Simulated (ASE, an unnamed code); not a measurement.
# PH3O4 (P2_1/c) (192 atoms): geometry optimisation, part 2 of 2

How does PH3O4 (P2_1/c) (192 atoms) relax, and what do bonds, charges and levels look like afterwards?

unnamed code; Kohn-Sham DFT, RPBE+D4, PAW (set soft_2), plane waves.

The cell: 72 H, 24 P and 96 O. Sampling is at Γ alone, for a cell whose shortest periodic width is 11 Å.

So far. Step 3 (Relaxation): The relaxation changed the energy by -29.0 meV/atom, and atoms moved by 0.10 Å r.m.s., 0.16 Å at most.

### 5. Single point at the relaxed geometry

One more single point at the end of the walk gives the fuller output and checks the residual forces.

Contents of input.yaml:

```yaml
crystal:
  lattice:
    - [11.5144, 0.0, 0.0]
    - [0.0, 14.493, 0.0]
    - [-1.06387, 0.0, 11.525]
  atoms:
    - { symbol: H, position: [0.23695, 0.21392, 0.17775] }
    - { symbol: H, position: [0.2625, 0.04729, 0.32222] }
    - { symbol: H, position: [0.26272, 0.11941, 0.8222] }
    - { symbol: H, position: [0.23749, 0.28601, 0.67786] }
    - { symbol: H, position: [0.43062, 0.16233, 0.17201] }
    - { symbol: H, position: [0.0694, 0.32904, 0.32817] }
    - { symbol: H, position: [0.06906, 0.17091, 0.82794] }
    - { symbol: H, position: [0.43071, 0.00389, 0.67112] }
    - { symbol: H, position: [0.13822, 0.31406, 0.04895] }
    - { symbol: H, position: [0.36103, 0.14737, 0.45081] }
    - { symbol: H, position: [0.36158, 0.01931, 0.95002] }
    - { symbol: H, position: [0.13842, 0.18601, 0.54911] }
    - { symbol: P, position: [0.10342, 0.10566, 0.14229] }
    - { symbol: P, position: [0.39613, 0.27222, 0.35776] }
    - { symbol: P, position: [0.39672, 0.2274, 0.85791] }
    - { symbol: P, position: [0.10341, 0.06115, 0.64216] }
    - { symbol: O, position: [0.14223, 0.06209, 0.25882] }
    - { symbol: O, position: [0.35723, 0.2283, 0.24146] }
    - { symbol: O, position: [0.35781, 0.27119, 0.74154] }
    - { symbol: O, position: [0.14247, 0.10507, 0.75841] }
    - { symbol: O, position: [0.15843, 0.20444, 0.12985] }
    - { symbol: O, position: [0.34101, 0.03769, 0.37009] }
    - { symbol: O, position: [0.34122, 0.12879, 0.87022] }
    - { symbol: O, position: [0.1591, 0.29557, 0.62983] }
    - { symbol: O, position: [0.46836, 0.11648, 0.12023] }
    - { symbol: O, position: [0.03181, 0.28329, 0.38019] }
    - { symbol: O, position: [0.03136, 0.21667, 0.87988] }
    - { symbol: O, position: [0.46843, 0.04961, 0.61919] }
    - { symbol: O, position: [0.14034, 0.04759, 0.03617] }
    - { symbol: O, position: [0.35929, 0.21454, 0.46425] }
    - { symbol: O, position: [0.36038, 0.28539, 0.96438] }
    - { symbol: O, position: [0.14007, 0.11884, 0.53562] }
    [... 154 atom lines left out ...]
    - { symbol: O, position: [0.53187, 0.88329, 0.87938] }
    - { symbol: O, position: [0.96898, 0.7165, 0.61969] }
    - { symbol: O, position: [0.63994, 0.71411, 0.03588] }
    - { symbol: O, position: [0.8606, 0.88094, 0.46529] }
    - { symbol: O, position: [0.86006, 0.95237, 0.9638] }
    - { symbol: O, position: [0.6396, 0.78586, 0.53538] }
kpoints:
  mp_grid: { grid: [1, 1, 1] }
hamiltonian:
  xc: rpbe
  dispersion: d4
scf:
  occupations: { method: fixed }
output:
  forces: true
  stress: true
  populations: intrinsic
  dos:
    method: { smearing: { sigma: 0.08 } }
    de: 0.1
    projected: { site_lists: { H: [H], O: [O], P: [P] } }
  eigenvalues: true
  write_density: true
  write_potential: true
  volumetric_format: npy
  elf: true
```

Command:

```sh
> dft run input.yaml --threads 4 --pin off --max-ram 8192MiB --backend cpu --events-out ev --progress --plain --runs-dir out
```

Numbers of over 12 decimals in the logs are rounded to 6 here.

What it wrote:

```text
[...]
Crystal: 192 atoms, lattice volume = 1923.271 Å³
Basis set: ecut = 420 eV, 37595 PW (Γ), exchange–correlation on 160×200×160 points (8 copies of the dense FFT grid, shifted against one another)
Bands: 576, of which v1, the nominal top of the filled ones, is band 384 counted from 1 (383 counted from 0)
Symmetry: 1 space group operations
[...]
k-points: 1
[...]
SCF iter   1: F=—  HF=-74097.383030 eV  |F-HF|=—  |Δ(HF+E_count)|=         —  Δρ=4.19e-3  dr2=2.49e-1  ethr=1.77e-3  ⟨swp⟩=5.0  Hψ=2237  notcnv=0  defer=187
[...]
SCF iter   9: F=-74097.290136 eV  HF=-74097.290136 eV  |F-HF|=2.02e-8  |Δ(HF+E_count)|=   1.19e-7  Δρ=8.50e-7  dr2=1.07e-8  ethr=1.30e-11  ⟨swp⟩=28.0  Hψ=6836  notcnv=0
SCF 1 converged in 9 iterations: F = -74097.290136 eV  dr2 = 1.07e-8
[...]
SCF converged after 9 iterations
Free energy (F): -74097.290136 eV
[...]
Internal energy: -74097.290136 eV  (E = F + TS)
E sigma→0 (E₀):  -74097.290136 eV
Fermi energy:    0.540621 eV
[...]
--- Forces (eV/Å), atoms counted from 1 ---
  atom   1  H     -0.00262414     0.00474931     0.00197262
  atom   2  H     -0.00087524    -0.00183093    -0.00782252
  atom   3  H      0.00628658    -0.00037184     0.00047537
  atom   4  H      0.00004806    -0.00685450     0.00197119
  atom   5  H      0.00958398    -0.00014429     0.00099811
  atom   6  H     -0.01033723     0.00491648    -0.00684781
  atom   7  H     -0.00640027     0.00365391     0.00473795
  atom   8  H      0.00408873    -0.00740691     0.00784472
  atom   9  H     -0.00348572    -0.00131000     0.00231223
  atom  10  H      0.00454258    -0.00987504    -0.00508583
  atom  11  H      0.00201693    -0.00480134     0.00340447
  atom  12  H     -0.00129302     0.00983668     0.00361761
  atom  13  P     -0.00391640     0.01753244    -0.01499668
  atom  14  P     -0.01461430     0.01936951     0.00064574
[...]
atom 191  O      0.00572787    -0.01021060     0.00117983
  atom 192  O      0.01002183    -0.00849424    -0.00640010
  max |Σ_I F_I| component: 1.36e-5 eV/Å
--- Stress (GPa, compression-positive) ---
        0.290524       0.003014      -0.070218
        0.003014      -0.138644      -0.005302
       -0.070219      -0.005302       0.312524
  P = ⅓ Tr σ = 0.1548 GPa (1.548 kbar)
--- Band table (eV) ---
[...]
--- intrinsic populations: 192 sites ---
  site symbol       q [e]
     0      H      0.6154
     1      H      0.6153
     2      H      0.6153
[...]
191      O      6.8055
  spilling = -0.000000 (of n_electrons = 768.000000)
```

The job ended after 58 s (4 threads of Arm Neoverse V2, shared host; peak memory 2.9 GiB; 3.8 min of CPU time).

The run gave:

```yaml
free_energy: -74097.2901 eV
free_energy_per_atom: -385.9234 eV/atom
scf_cycles: 9
pressure: 0.1548 GPa
r_m_s_force_component: 0.00936 eV/Å
longest_force: 0.06176 eV/Å
fermi_energy: 0.5406 eV
spacing_of_highest_filled_and_lowest_empty_level: 6.182 eV
```

Intrinsic-atomic-orbital charges by element:

```
element  coordination  atoms  mean charge (e)  spread   least    most
      H           all     72            0.393  0.0107   0.384   0.408
      O           all     96           -0.836  0.0375  -0.901  -0.805
      P           all     24             2.17  1.0e-4    2.17    2.17
```

States in the cell by windows of 1 eV, zero at the Fermi level; the larger projections on atomic orbitals stand beside the total:

```
from (eV)  to (eV)  total    O p   H s  P p   O s
      -18      -17   48.0    1.4   1.0  7.7  36.7
      -17      -10    0.0    0.0   0.0  0.0   0.0
      -10       -9   19.7   11.9   2.8  0.4   1.3
       -9       -8   28.3   17.1   3.9  1.1   2.2
       -8       -7    9.7    6.6   1.5  1.2   0.1
       -7       -6   86.3   60.3  13.7  9.6   1.1
       -6       -5   12.8    8.4   0.4  1.1   2.1
       -5       -4   35.0   24.1   0.5  4.3   4.8
       -4       -3   70.3   54.6   1.5  5.8   6.9
       -3       -2   73.8   65.0   0.9  2.1   4.0
       -2       -1  111.4  105.5   0.5  1.5   1.2
       -1        0  127.3  123.3   0.5  1.0   0.8
        0        1    1.5    1.5   0.0  0.0   0.0
        1        5    0.0    0.0   0.0  0.0   0.0
```

The curve was stored every 0.100 eV, coarse against its broadening of 0.08 eV, so these counts are rough.

With fixed occupations the program's Fermi level is the highest filled level; weight inside the gap is the broadening of levels at its edges.

Between -21 and -18 eV lie 144 more states.

The levels nearest the highest filled one (over half full), pooled over k-points and spins:

```
level less the highest filled one (eV)  occupation
                                -0.122           2
                                -0.107           2
                                -0.106           2
                               -0.0909           2
                               -0.0906           2
                                     0           2
                                  6.18           0
                                  7.34           0
                                  7.34           0
                                  7.53           0
                                  7.66           0
                                  7.82           0
```

Valence density in the ac plane at fractional y = 0.050, with atoms of H and P and O within 0.2 Å of it. It is the smooth field of the valence electrons, not physical close to the nuclei.

Ten steps, logarithmic in the rise over the least value, from '_' (0.0 e/Å³) to '@' (5.9 e/Å³), each cell a mean:
```
__..--++**++--..____::--::..______..--++**++--..____::--::..____
____....::..______..::----..________....::..______..::----..____
__________________..::::::..______________________..::::::..____
______........__....::::....__________........__....::::....____
____..--==--::............__________..--==--::............______
__..--==++++--::..________________..--==++++--::..______________
::--==++++++--::________....::::::--==++++++--::________....::::
**++++==++==--..________::==**##**++++==++==--..________::==**##
%%##++::====--..______..--**@@@@%%##++::====--..______..--**@@@@
%%**++==++==--..______..--**@@@@%%**++==++==--..______..--**@@@@
==----====--::..________::==++**==----====--::..________::==++**
....::::----..____________..::::....::------::____________..::::
____........______..::::::..________........______..::::::..____
________________::==****++--..__________________::==****++--..__
__......______..==**@@@@%%++::..__......______..==**@@@@%%++::..
....::----------**##@@@@##==::......::----------**##@@@@##==::..
__::--**####**==++****++==::..____::--**####**==++****++==::..__
__::++%%@@@@##==::::::....________::++%%@@@@##==::::::....______
..::++##%%%%++--..____________....::++##%%%%++--..______________
::--==++++++--..__________..::::::--==++++++--..__________..::::
----====++==--..________..::--------====++==--..________..::----
----==**####++::..______..::--------==**##**++::..______..::----
..::++%%@@@@##--..________........::++%%@@@@##--..________......
__::++%%@@@@**--..____......____..::++%%@@@@**--..____......____
```
Columns run along a (11.5 Å), rows up along c (11.6 Å). Atoms in or near the plane, at fractional coordinates: H at (0.26, 0.32), P at (0.10, 0.64), O at (0.14, 0.26), O at (0.34, 0.37), O at (0.47, 0.62), O at (0.14, 0.04), H at (0.76, 0.32), P at (0.60, 0.64), O at (0.64, 0.26), O at (0.84, 0.37), O at (0.97, 0.62), O at (0.64, 0.04).

ELF in the ac plane at fractional y = 0.050, with atoms of H and P and O within 0.2 Å of it. It is the smooth field of the valence electrons, not physical close to the nuclei.

Ten even steps from '_' (0.00) to '@' (0.88), each cell a mean:
```
__--##@@@@@@##::____..====..______--##@@@@@@##::____..====..____
____::====--..______..::::..________::====--..______..::::..____
____________________......__________________________......______
____..::----::______..::..__________..::----::______..::..______
__..--**####++::____________________--**####++::________________
__..==##%%##**::__________________..==##%%##**::________________
::::==####**--..__________..----::::==####**--..__________..----
##**--..::==::..________::**%%%%##**--::--==::..________::**%%%%
%%@@--__..----..______..++%%##++%%@@--__..----..______..++%%##++
%%##--..----..________..**@@%%##%%##--..----..________..**@@%%##
**--::----::..__________==%%@@@@**--::------..__________==%%@@@@
..__..--====::____________..----..__..--====::..__________..----
______..::::..____::++++--..__________..::::..____::++++--..____
________________--##@@@@%%++..__________________--##@@@@%%++..__
______________..++%%%%##@@##::________________..++%%%%##@@##::__
____..::++++::--@@@@%%%%@@##::______..::++++::--@@@@%%%%@@##::__
__..==%%@@@@##==##@@%%%%##==..____..==%%@@@@##==##%%%%%%##==..__
__::##%%**##@@++::::::--::________::##%%**##@@++::::::--::______
__::**%%%%%%%%++..________________::**%%%%%%%%++..______________
::::==**##++--..__________--++++::::==**##++--..__________--++++
++----======::..________::**%%##++----======::..________::**%%##
--::++%%%%%%##++::______::++##**--::++%%%%%%##++::______::++##**
__::##%%++##@@%%--________..::::__::##%%++##@@%%--________..::::
__==%%@@##%%@@##..____..__________==%%@@##%%@@##..____..________
```
Columns run along a (11.5 Å), rows up along c (11.6 Å). Atoms in or near the plane, at fractional coordinates: H at (0.26, 0.32), P at (0.10, 0.64), O at (0.14, 0.26), O at (0.34, 0.37), O at (0.47, 0.62), O at (0.14, 0.04), H at (0.76, 0.32), P at (0.60, 0.64), O at (0.64, 0.26), O at (0.84, 0.37), O at (0.97, 0.62), O at (0.64, 0.04).

Mean intrinsic-atomic-orbital charges: H +0.39, O -0.84, P +2.17 e. The largest share in the top eV of filled states is O p (98 % of the projected weight), and in the lowest eV of empty states H s (48 % of the projected weight).

The surroundings of P174, one of the 24 P atoms, nearest first, numbered as they follow in the input and with coordinates relative to it.

```
atom      x      y      z  distance (Å)  intrinsic-atomic-orbital charge (e)
P174   0.00   0.00   0.00          0.00                                 2.17
O178  -0.33  -0.64  -1.34          1.52                                -0.90
 O90   1.53   0.17   0.25          1.56                                -0.82
O118  -0.65   1.43   0.14          1.58                                -0.82
O190  -0.53  -0.84   1.23          1.58                                -0.81
H170  -0.49  -1.81   1.08          2.16                                 0.41
 H98  -1.50   1.57  -0.42          2.21                                 0.38
 H70   2.02   0.83  -0.35          2.21                                 0.39
```

### 6. Other settings

Changed here: hamiltonian.pseudopotentials.kind = "paw" and hamiltonian.pseudopotentials.source = "jth".

This step: Kohn-Sham DFT, RPBE+D4, PAW (jth set), plane waves (unnamed code).

Contents of input.yaml:

```yaml
crystal:
  lattice:
    - [11.5144, 0.0, 0.0]
    - [0.0, 14.493, 0.0]
    - [-1.06387, 0.0, 11.525]
  atoms:
    [... the 192 atom lines of step 2 ...]
kpoints:
  mp_grid: { grid: [1, 1, 1] }
hamiltonian:
  xc: rpbe
  dispersion: d4
  pseudopotentials: { kind: paw, source: jth }
scf:
  occupations: { method: fixed }
output:
  forces: true
  stress: true
  populations: intrinsic
  dos:
    method: { smearing: { sigma: 0.1 } }
    de: 0.1
    projected: { site_lists: { H: [H], O: [O], P: [P] } }
  eigenvalues: true
```

What it wrote:

```text
Warning: <dir> the checks of this H dataset prove no rule for summing its radial tables, as where they were carried onto another mesh than they were made on, and Gregory's rule is taken, under which a leading mesh point left out moves its sums only by what lay on the interval it spanned. [...]
Warning: <dir> the checks of this P dataset prove no rule for summing its radial tables, as where they were carried onto another mesh than they were made on, and Gregory's rule is taken, under which a leading mesh point left out moves its sums only by what lay on the interval it spanned. [...]
Warning: <dir> the checks of this O dataset prove no rule for summing its radial tables, as where they were carried onto another mesh than they were made on, and Gregory's rule is taken, under which a leading mesh point left out moves its sums only by what lay on the interval it spanned. [...]
Engine: dft, aarch64-unknown-linux-gnu
Pseudopotentials: kind: paw
Pseudopotential: H, paw, valence charge 1, recommended cutoff 630 eV (normal), H.paw
Pseudopotential: P, paw, valence charge 5, recommended cutoff 840 eV (normal), P.paw
Pseudopotential: O, paw, valence charge 6, recommended cutoff 1380 eV (normal), O.paw
Functional definition: RPBE
  parameter kappa = 0.804
  parameter beta = 0.066725
  exchange = rpbe_x(kappa = kappa, mu = beta*pi^2/3)
  correlation = pbe_c(beta = beta)
Error: memory limit exceeded: the `scf loop` phase needs 8.65 GiB against the run's memory maximum of 8.00 GiB; largest carriers: eigensolver slots 4.17 GiB, wavefunctions 0.96 GiB, density mixer 0.73 GiB, ion tables 0.67 GiB, iteration grids 0.42 GiB; this run sums exchange and correlation above basis.xc_grid: [...]
with nothing else changed it takes a maximum of at least 8.65 GiB, with nothing to spare, and 9.52 GiB leaves up to a tenth: --max-ram 9.52GiB where that set the maximum, else more of the term that did, and with no share typed, where 9.52 GiB is over 0.88 of the host's memory or its container's limit, [...]
```

Run time: 4.6 s. Hardware: 4 threads; peak memory 0.68 GiB.

The input was rejected at the start.

The program's message: “Error: memory limit exceeded: the `scf loop` phase needs 8.65 GiB against the run's memory maximum of 8.00 GiB; largest carriers: eigensolver slots 4.17 GiB, wavefunctions 0.96 GiB, density mixer 0.73 …”

The refusal is over memory: the job needs 8.65 GiB where 8.00 GiB were allowed.

Runs without a result: hamiltonian.pseudopotentials.kind = "paw" and hamiltonian.pseudopotentials.source = "jth" (refused).

### 7. What came out

```json
{"energy change in the relaxation": "-29.02 meV/atom", "r.m.s. displacement": "0.104 Å", "largest displacement": "0.163 Å", "free energy per atom": "-385.9234 eV/atom", "density": "2.031 g/cm³", "pressure": "0.1548 GPa", "r.m.s. force component": "0.00936 eV/Å", "gap (highest filled to lowest empty level)": "6.182 eV", "wall time of the 3 DFT runs": "4.1 min"}
```

**Reading.** Relaxation lowers the energy by 29.0 meV/atom and moves atoms by 0.10 Å r.m.s.; the r.m.s. force component goes from 1.1 to 0.0094 eV/Å, the pressure goes from 8.7 to 0.15 GPa, and the gap from 6.37 to 6.18 eV. From the first step to the last the energy fell by 5.572 eV, and the largest move was 0.16 Å (H162, with 1 other atom within 2 % of it). Between filled and empty levels lie 6.18 eV at Γ alone; the mesh holds the band edges only if they fold onto it, so the gap at this level can be narrower or closed, while semilocal functionals tend to narrow gaps against experiment.

Caveats: Forces of over 1 eV/Å at the start, largest on H, show that the listed positions lie far from a minimum at this level.

[Logs are printed without paths, hosts, clocks, repeated set-up lines and the standing remarks that a program may print on its own settings, such as how far it seeks lower states.]

[Hosts, paths, dates, database ids (printed as entryN), source tags and the programs' standing remarks are cut or masked in the printed files.]
